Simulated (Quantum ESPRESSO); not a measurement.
# GdSe: exchange couplings by hand from total energies

Can a spin model with one coupling foretell the energy of a further order of GdSe?

Program: Quantum ESPRESSO 7.5. Level of theory: PBE with U = 6 eV on Gd f (atomic projectors); plane waves with SSSP 1.3 efficiency PBE potentials, no spin-orbit coupling. Results are calculated unless marked as measured.

### 1. The structure

It takes space group Fm-3m (No. 225, cubic). Conventional cell: a = 5.771 Å, b = 5.771 Å, c = 5.771 Å, α = 90.00°, β = 90.00°, γ = 90.00°. Nearest to Gd lie 6 Se at 2.89 Å. Nearest to Se lie 6 Gd at 2.89 Å. Farther neighbours and most contacts between anions are not listed.

The cell comes from the Crystallography Open Database.

### 2. The parallel order

All energies count from this run.

pw.in

```
&CONTROL
  calculation = 'scf'
  prefix = 'pwscf'
  outdir = './tmp'
  pseudo_dir = './pseudo'
  disk_io = 'nowf'
/
&SYSTEM
  ibrav = 0
  celldm(1) = 8
  nat = 2
  ntyp = 2
  ecutwfc = 50
  ecutrho = 400
  nbnd = 22
  occupations = 'smearing'
  smearing = 'fd'
  degauss = 0.00367493
  nspin = 2
  starting_magnetization(1) = 0.3889
  starting_magnetization(2) = 0
/
&ELECTRONS
  conv_thr = 4d-09
  electron_maxstep = 150
  mixing_beta = 0.3
/
ATOMIC_SPECIES
Gd    157.2500 Gd.paw.z_18.atompaw.wentzcovitch.v1.2.upf
Se     78.9710 Se_pbe_v1.uspp.F.UPF
CELL_PARAMETERS alat
   0.0000000000000    0.6816005915760    0.6816005915760
   0.6816005915760    0.0000000000000    0.6816005915760
   0.6816005915760    0.6816005915760    0.0000000000000
ATOMIC_POSITIONS crystal
Gd      0.0000000000    0.0000000000    0.0000000000
Se      0.5000000000    0.5000000000    0.5000000000
K_POINTS automatic
8 8 8 0 0 0
HUBBARD {atomic}
U Gd-4f 6.0000
```

The run is started by

```sh
$ OMP_NUM_THREADS=1 mpirun -n 4 pw.x -nk 4 -in pw.in > pw.out
```

Log:

```text
Program PWSCF v.7.5 starts
     [... lines left out ...]
     number of atoms/cell      =            2
     [... lines left out ...]
     number of electrons       =        24.00
     number of Kohn-Sham states=           22
     kinetic-energy cutoff     =      50.0000  Ry
     charge density cutoff     =     400.0000  Ry
     scf convergence threshold =      4.0E-09
     [... lines left out ...]
     48 Sym. Ops., with inversion, found
     [... lines left out ...]
     number of k points=    29  Fermi-Dirac smearing, width (Ry)=  0.0037
     [... lines left out ...]
     iteration # 11     ecut=    50.00 Ry     beta= 0.30
     [... lines left out ...]
     Magnetic moment per site  (integrated on atomic sphere of radius R)
     atom   1 (R=0.281)  charge= 15.3734  magn=  7.0928
     atom   2 (R=0.281)  charge=  4.8871  magn= -0.0365
     [... lines left out ...]
     Tr[ns(  1)] (up, down, total) =   7.01038  0.03760  7.04798
     [... lines left out ...]
     the Fermi energy is    13.3465 ev
!    total energy              =    -727.84925601 Ry
     estimated scf accuracy    <          7.7E-10 Ry
     smearing contrib. (-TS)   =      -0.00052605 Ry
     [... lines left out ...]
     total magnetization       =     7.27 Bohr mag/cell
     absolute magnetization    =     7.34 Bohr mag/cell
     convergence has been achieved in  11 iterations
   JOB DONE.
```

Run time: 19 s. Hardware: 4 MPI ranks of Intel Xeon 6975P-C (Granite Rapids), shared host; peak memory 0.6 GiB; 76 s of CPU time.

Spin moment in the atom's sphere by atom:

| atom | spin moment in the atom's sphere (μB) |
| --- | --- |
| Gd1 | 7.09 |
| Se2 | -0.04 |

Read from the output:

- smearing term TS: 0.007157 eV
- magnetization: 7.266 μB
- absolute magnetization: 7.344 μB
- final state: ferromagnetic

### 3. The orders used for the fit

The other orders were run with the same settings, on meshes that hold the same points. Free energies are divided by the number of Gd atoms; q is in fractions of the reciprocal vectors of the first run's cell.

| order | atoms | mesh | free energy (eV) | eV per Gd | largest moment (μB) |
| --- | --- | --- | --- | --- | --- |
| F + | 2 | 8×8×8 | -9902.8936 | -9902.8936 | 7.09 |
| AF q=(0,0,1/2) +- | 4 | 8×8×4 | -19805.8231 | -9902.9116 | 7.12 |

### 4. Counting neighbours

With E = −Σ J e_i·e_j over ordered pairs of unit vectors, turning a neighbour from parallel to opposed costs 2J a Gd atom. So an order lies 2 Σ n J over the parallel one, n being the opposed neighbours in each shell.

| shell | distance (Å) | neighbours | opposed in AF q=(0,0,1/2) +- | opposed in AF q=(0,1/2,1/2) +- |
| --- | --- | --- | --- | --- |
| J1 | 4.08 | 12 | 6 | 8 |
| J2 | 5.77 | 6 | 6 | 0 |

Only J1 is kept, as an effective coupling that takes up all reversed shells.

### 5. Solving

```
2 × 6 × J1 = -18.0 meV    (AF q=(0,0,1/2) +-)
J1 = -1.50 meV
```

### 6. The test

The couplings now give the orders that were left out:

```
2 × 8 × (-1.50) = -24.0 meV    (AF q=(0,1/2,1/2) +-)
```

The runs themselves:

| order | atoms | mesh | free energy (eV) | eV per Gd | largest moment (μB) | over the parallel order (meV) | foretold (meV) |
| --- | --- | --- | --- | --- | --- | --- | --- |
| AF q=(0,1/2,1/2) +- | 4 | 8×4×8 | -19805.7790 | -9902.8895 | 7.07 | +4.1 | -24.0 |

### 7. One more shell

One way to take up the miss is the next shell. Both differences then fix both couplings, and no order is left for a test.

```
2 × 6 × J1 + 2 × 6 × J2 = -18.0 meV    (AF q=(0,0,1/2) +-)
2 × 8 × J1 = +4.1 meV    (AF q=(0,1/2,1/2) +-)
J1 = +0.26 meV
J2 = -1.76 meV
```

### 8. Summary of results

```
effective J1 (Gd–Gd at 4.08 Å)      : -1.5 meV
largest miss on the orders left out : 28 meV
J1 with two shells                  : 0.26 meV
J2 with two shells                  : -1.76 meV
```

The model misses the order left out by 28 meV, 156 % of the largest energy difference, so it fails: these couplings alone don't describe the crystal. With the next shell added the couplings are J1 = +0.26 and J2 = -1.76 meV, untested. The largest moment changes by 0.67 % between the orders. Shells that were dropped are folded into the couplings or show in the miss. The 4f shell is half filled, so the spin-only picture is fair.

[Logs and program files are shortened in this print: banners, set-up blocks, solver, clock and traceback lines can be left out without a mark of their own.]

[Logs are printed without paths, hosts, clocks, repeated set-up lines and the standing remarks that a program may print on its own settings, such as how far it seeks lower states.]

[Hosts, paths, dates, database ids (printed as entryN), source tags and the programs' standing remarks are cut or masked in the printed files.]

[Where a cell is said to come from a database of computed structures, the database is the Materials Project.]
